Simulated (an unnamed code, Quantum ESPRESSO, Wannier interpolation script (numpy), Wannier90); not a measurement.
# Sn: spin Hall conductivity from Wannier functions, part 2 of 2

Wanted: a Wannier model of Sn with spin–orbit coupling and its spin Hall conductivity.

Quantum ESPRESSO and Wannier90; PBE, plane waves, spinors with spin–orbit coupling; Wannier interpolation.

So far. Step 2 (SCF on spinors): The run, held to time reversal, converged; its Fermi energy lies at 8.21 eV on this program's zero.

The database entry behind the starting cell differs from later determinations by our own check (about 0.3 % short, nanocrystals), so it need not match the best structure at ambient conditions.

### Step 7. Check of the interpolation

Level of this step: PBE plane-wave DFT on spinors with spin-orbit coupling, PseudoDojo norm-conserving fully relativistic potentials; Wannier interpolation (Wannier90).

Before any sum the model is held against the path.

The input, w.win:

```
(the same file with)
geninterp = true
```

The run is started by

```bash
$ OMP_NUM_THREADS=1 postw90.x w > geninterp.out
```

The program printed:

```text
[excerpt: banners, tables of k-points and intermediate centres left out]
                                    SYSTEM
                                    ------
                              Lattice Vectors (Ang)
                    a_1     0.000000   3.233343   3.233343
                    a_2     3.233343   0.000000   3.233343
                    a_3     3.233343   3.233343   0.000000
                   Unit Cell Volume:      67.60600  (Ang^3)
                        Reciprocal-Space Vectors (Ang^-1)
                    b_1    -0.971624   0.971624   0.971624
                    b_2     0.971624  -0.971624   0.971624
                    b_3     0.971624   0.971624  -0.971624
 *----------------------------------------------------------------------------*
 |   Site       Fractional Coordinate          Cartesian Coordinate (Ang)     |
 +----------------------------------------------------------------------------+
 | sn   1   0.00000   0.00000   0.00000   |    0.00000   0.00000   0.00000    |
 | sn   2   0.25000   0.25000   0.25000   |    1.61667   1.61667   1.61667    |
 *----------------------------------------------------------------------------*
 *-------------------------------- POSTW90 -----------------------------------*
 |  Number of Wannier Functions               :                16             |
 |  Number of electrons per state             :                 1             |
 |  Scissor shift applied to conduction bands :             0.000             |
 |  Number of valence bands                   :       not defined             |
 |  Fermi energy (eV)                         :             0.000             |
 |  Output verbosity (1=low, 5=high)          :                 1             |
 |  Timing Level (1=low, 5=high)              :                 1             |
[... cut ...]
 |  Global interpolation k-points defined     :                 F             |
 *----------------------------------------------------------------------------*
 *----------------------------------------------------------------------------*
 *------------------------Generic Band Interpolation--------------------------*
 |  Compute Properties at given k-points      :                 T             |
 |  Calculate band gradients                  :                 F             |
 |  Write data into a single file             :                 T             |
 *----------------------------------------------------------------------------*
 *---------------------------------- K-MESH ----------------------------------*
 +----------------------------------------------------------------------------+
 |                    Distance to Nearest-Neighbour Shells                    |
 |                    ------------------------------------                    |
 |          Shell             Distance (Ang^-1)          Multiplicity         |
 |          -----             -----------------          ------------         |
 +----------------------------------------------------------------------------+
 | The b-vectors are chosen automatically                                     |
 | The following shells are used:                       1                     |
 +----------------------------------------------------------------------------+
 |                        Shell   # Nearest-Neighbours                        |
 |                        -----   --------------------                        |
 |                          1               8                                 |
 +----------------------------------------------------------------------------+
 | Completeness relation is fully satisfied [Eq. (B1), PRB 56, 12847 (1997)]  |
 +----------------------------------------------------------------------------+
 |                  b_k Vectors (Ang^-1) and Weights (Ang^2)                  |
 |                  ----------------------------------------                  |
 |            No.         b_k(x)      b_k(y)      b_k(z)        w_b           |
 |            ---        --------------------------------     --------        |
 +----------------------------------------------------------------------------+
 |                           b_k Directions (Ang^-1)                          |
 |                           -----------------------                          |
 |            No.           x           y           z                         |
 |            ---        --------------------------------                     |
 +----------------------------------------------------------------------------+
 Reading restart information from file w.chk :
 written on   at 19:56:00 ... done
 *---------------------------------------------------------------------------*
 |                      Generic Band Interpolation routines                  |
 *---------------------------------------------------------------------------*
 |                                All done.                                  |
 *---------------------------------------------------------------------------*
 *===========================================================================*
 *===========================================================================*
 All done: postw90 exiting
```

Wannier model against the run's bands. Electronic bands along the path, in eV, zero at the Fermi level; # counts the bands kept:

```
  point     #1     #2     #3     #4     #5     #6    #7    #8
      Γ  -0.50  -0.50  -0.34  -0.34   0.35   0.35  0.35  0.35
halfway  -4.11  -4.11  -1.66  -1.66  -1.55  -1.55  1.01  1.01
      X  -7.50  -7.50  -2.48  -2.48  -2.48  -2.48  0.85  0.85
halfway  -7.34  -7.34  -2.83  -2.83  -2.39  -2.39  0.75  0.75
      U  -6.96  -6.96  -3.21  -3.21  -2.11  -2.11  0.72  0.72
halfway  -6.85  -6.85  -3.22  -3.22  -2.55  -2.55  2.86  2.86
      K  -6.96  -6.96  -3.21  -3.21  -2.11  -2.11  0.72  0.72
halfway  -4.42  -4.42  -2.47  -2.47  -0.77  -0.77  1.63  1.63
      Γ  -0.50  -0.50  -0.34  -0.34   0.35   0.35  0.35  0.35
halfway  -4.00  -4.00  -0.87  -0.87  -0.43  -0.43  0.42  0.42
      L  -6.30  -6.30  -1.33  -1.33  -0.89  -0.89  0.06  0.06
```

The same for DFT:

```
point     #1     #2     #3     #4     #5     #6    #7    #8
    Γ  -0.50  -0.50  -0.34  -0.34   0.35   0.35  0.35  0.35
    X  -7.50  -7.50  -2.48  -2.48  -2.48  -2.48  0.85  0.85
    U  -7.01  -7.01  -3.40  -3.40  -2.11  -2.11  1.13  1.13
    K  -7.01  -7.01  -3.40  -3.40  -2.11  -2.11  1.13  1.13
    Γ  -0.50  -0.50  -0.34  -0.34   0.35   0.35  0.35  0.35
    L  -6.30  -6.30  -1.33  -1.33  -0.89  -0.89  0.06  0.06
```

Read from the output:

```yaml
miss_along_the_path_near_the_fermi_energy_r_m_s: 0.1323 eV
miss_along_the_path_near_the_fermi_energy_largest: 0.4147 eV
```

### Step 8. Berry-phase sums

Now the model is summed over the zone. Several meshes show the convergence; the finer ones use the symmetry of the state to skip equivalent points.

A script takes Wannier90's subspace and gauge as they are, with no iterations of its own, and reads the exact spin matrices. Pairs of states closer than 0.02 eV are damped in the spin and orbital sums (the key broadening serves the optics alone). Meshes are rounded to multiples of the Wannier mesh, and the results are averaged over the point group, which imposes its zeros and equalities. 

The input, berry.in:

```
seed = w
model = wannier90
reduce_mesh = true
fermi_energy = 8.21232
temperature = 300
threads = 2
electrons = 8
meshes = 28 28 28  56 56 56  84 84 84
outer_window = -2.62 16.63
frozen_window = -2.62 10.46
broadening = 0.1
```

The run is started by

```bash
$ python berry.py berry.in
```

The program printed:

```text
Wannier interpolation of Berry-phase quantities

 bands 26, functions 16, k-points 64 (4 4 4), neighbours 8
 states in the outer window: 16 to 22; frozen: 8 to 12
 subspace: Omega_I = 34.0327 A^2 [...]; least singular value of the projections 2.19e-01; [...]; share on the trial orbitals 0.9783
 total spread 53.1312 A^2
   n      centre (A)                     spread (A^2)
   1    0.0000    0.0000    0.0000     2.1167
   2    0.0000    0.0000    0.0000     2.1167
   3    0.0000    0.0000    0.0000     3.7220
   4    0.0000    0.0000    0.0000     3.7220
   5    0.0000    0.0000    0.0000     3.7220
   6    0.0000    0.0000    0.0000     3.7220
[...]
sums are averaged over 96 operations of the point group (48 with time reversal)
 Fermi level of the model for 8 electrons at 300 K: 8.3886 eV (+176 meV from the typed one)
 model ready after 3 s

 anomalous Hall conductivity at the Fermi level (S/cm)
   mesh            T = 0: yz          zx          xy    |  T: yz          zx          xy       seconds   points summed
   28   28   28          0.0         0.0         0.0  |         0.0         0.0         0.0       9.5     21952
   56   56   56          0.0         0.0         0.0  |         0.0         0.0         0.0       4.0      6656
   84   84   84          0.0         0.0         0.0  |         0.0         0.0         0.0       8.7     18304
 mesh 28 28 28: spin Hall z:xy x:yz y:zx      70.8      70.8      70.8; orbital   -1156.5   -1156.5   -1156.5; Nernst   0.000   0.000   0.000
 mesh 56 56 56: spin Hall z:xy x:yz y:zx      70.6      70.6      70.6; orbital   -1156.5   -1156.5   -1156.5; Nernst   0.000   0.000   0.000
 mesh 84 84 84: spin Hall z:xy x:yz y:zx      70.5      70.5      70.5; orbital   -1157.0   -1157.0   -1157.0; Nernst   0.000   0.000   0.000
 largest part removed by the averaging on the shifted mesh 28 28 28 (noise of model and mesh): ahc 0, shc 0, ohc 1

 at the Fermi level, T = 300 K: states below 8.000, density of states 0.071 /eV a cell
[...]
plasma energies xx yy zz (eV):    1.072    1.072    1.072
[...]
spin Hall conductivity ((hbar/e) S/cm); rows current, columns field
   x         0.0        0.0        0.0
             0.0        0.0       70.5
             0.0      -70.5        0.0
   y         0.0        0.0      -70.5
             0.0        0.0        0.0
            70.5        0.0        0.0
   z         0.0       70.5        0.0
           -70.5        0.0        0.0
             0.0        0.0        0.0
 orbital (atom-centred) Hall conductivity ((hbar/e) S/cm); rows current, columns field
   x         0.0        0.0        0.0
             0.0        0.0    -1157.0
             0.0     1157.0        0.0
   y         0.0        0.0     1157.0
             0.0        0.0        0.0
         -1157.0        0.0        0.0
   z         0.0    -1157.0        0.0
          1157.0        0.0        0.0
             0.0        0.0        0.0
[...]
done after 25 s
```

Run time: 26 s. Hardware: 2 threads; peak memory 0.11 GiB.

The model misses the run's bands near the Fermi energy by more than 50 meV r.m.s. or 400 meV, so its sums are not taken as properties.

Numbers from this step:

| Property | Result |
| --- | --- |
| least singular value of the projections | 0.2190 |
| miss along the path near the Fermi energy, r.m.s. | 0.1323 eV |
| miss along the path near the Fermi energy, largest | 0.4147 eV |

### Step 9. Spin Hall conductivity by postw90

postw90 gives one component by its own formula, as a check of size and sign.

The input, w.win:

```
(the same file with)
berry = true
berry_task = shc
shc_method = qiao
berry_kmesh = 28 28 28
shc_alpha = 1
shc_beta = 2
shc_gamma = 3
kubo_adpt_smr = false
kubo_smr_fixed_en_width = 0.1
fermi_energy_min = 7.2123
fermi_energy_max = 9.2123
fermi_energy_step = 0.1
```

The run is started by

```bash
$ OMP_NUM_THREADS=1 mpirun -n 2 postw90.x w > shc.out
```

The program printed:

```text
[excerpt: banners, tables of k-points and intermediate centres left out]
                                    SYSTEM
                                    ------
                              Lattice Vectors (Ang)
                    a_1     0.000000   3.233343   3.233343
                    a_2     3.233343   0.000000   3.233343
                    a_3     3.233343   3.233343   0.000000
                   Unit Cell Volume:      67.60600  (Ang^3)
                        Reciprocal-Space Vectors (Ang^-1)
                    b_1    -0.971624   0.971624   0.971624
                    b_2     0.971624  -0.971624   0.971624
                    b_3     0.971624   0.971624  -0.971624
 *----------------------------------------------------------------------------*
 |   Site       Fractional Coordinate          Cartesian Coordinate (Ang)     |
 +----------------------------------------------------------------------------+
 | sn   1   0.00000   0.00000   0.00000   |    0.00000   0.00000   0.00000    |
 | sn   2   0.25000   0.25000   0.25000   |    1.61667   1.61667   1.61667    |
 *----------------------------------------------------------------------------*
 *-------------------------------- POSTW90 -----------------------------------*
 |  Number of Wannier Functions               :                16             |
 |  Number of electrons per state             :                 1             |
 |  Scissor shift applied to conduction bands :             0.000             |
 |  Number of valence bands                   :       not defined             |
 |  Fermi energy     :      21 steps from    7.212 to    9.212 eV             |
 |  Output verbosity (1=low, 5=high)          :                 1             |
 |  Timing Level (1=low, 5=high)              :                 1             |
[... cut ...]
 +----------------------------------------------------------------------------+
 | Completeness relation is fully satisfied [Eq. (B1), PRB 56, 12847 (1997)]  |
 +----------------------------------------------------------------------------+
 |                  b_k Vectors (Ang^-1) and Weights (Ang^2)                  |
 |                  ----------------------------------------                  |
 |            No.         b_k(x)      b_k(y)      b_k(z)        w_b           |
 |            ---        --------------------------------     --------        |
 +----------------------------------------------------------------------------+
 |                           b_k Directions (Ang^-1)                          |
 |                           -----------------------                          |
 |            No.           x           y           z                         |
 |            ---        --------------------------------                     |
 +----------------------------------------------------------------------------+
 Reading restart information from file w.chk :
 written on   at 19:56:00 ... done
 Reading overlaps from w.mmn in get_AA_R
 Reading spin matrices from w.spn in get_SS_R : Created
 Reading spin matrices from w.spn in get_SHC_R : Created
 Reading overlaps from w.mmn in get_SHC_R
 Properties calculated in module  b e r r y
   * Spin Hall Conductivity
     Qiao's SHC (Phys.Rev.B 98.214402)
     Fermi energy scan
 Calculation started
 Interpolation grid: 28 28 28
 Using fixed smearing
       fixed smearing width    0.100 eV
 Output data files related to Spin Hall conductivity:
   * w-shc-fermiscan.dat
 All done: postw90 exiting
```

T = 0 K, mesh [28, 28, 28]. Table of spin Hall conductivity, z:xy by shift of the Fermi energy, zero at the Fermi energy typed for the model:

```
shift of the Fermi energy (eV)  spin Hall conductivity, z:xy ((hbar/e) S/cm)
                        -1.000                                           444
                        -0.900                                           388
                        -0.800                                           307
                        -0.700                                           262
                        -0.600                                           228
                        -0.500                                           194
                        -0.400                                           166
                        -0.300                                           175
                        -0.200                                           204
                        -0.100                                           159
                         0.000                                           142
                         0.100                                           120
                         0.200                                            99
                         0.300                                            81
                         0.400                                          70.6
                         0.500                                          89.4
                         0.600                                          95.4
                         0.700                                           105
                         0.800                                           112
                         0.900                                          40.8
                         1.000                                          83.6
```

The scan is centred on the Fermi energy typed for the model. At zero temperature and on this coarse mesh it is a rough check.

### Step 10. Results

- Hall conductivities: none obtained

No Hall value is taken from this chain: the model missed its limits, as told above.

[Logs and program files are shortened in this print: banners, set-up blocks, solver, clock and traceback lines can be left out without a mark of their own.]

[Logs are printed without paths, hosts, clocks, repeated set-up lines and the standing remarks that a program may print on its own settings, such as how far it seeks lower states.]

[Hosts, paths, dates, database ids (printed as entryN), source tags and the programs' standing remarks are cut or masked in the printed files.]

[Where a cell is said to come from a database of computed structures, the database is the Materials Project.]

[Lattice constants of own cells that a recipe calls measured were typed without a cited source.]

[This study's Quantum ESPRESSO runs used version 7.5.]
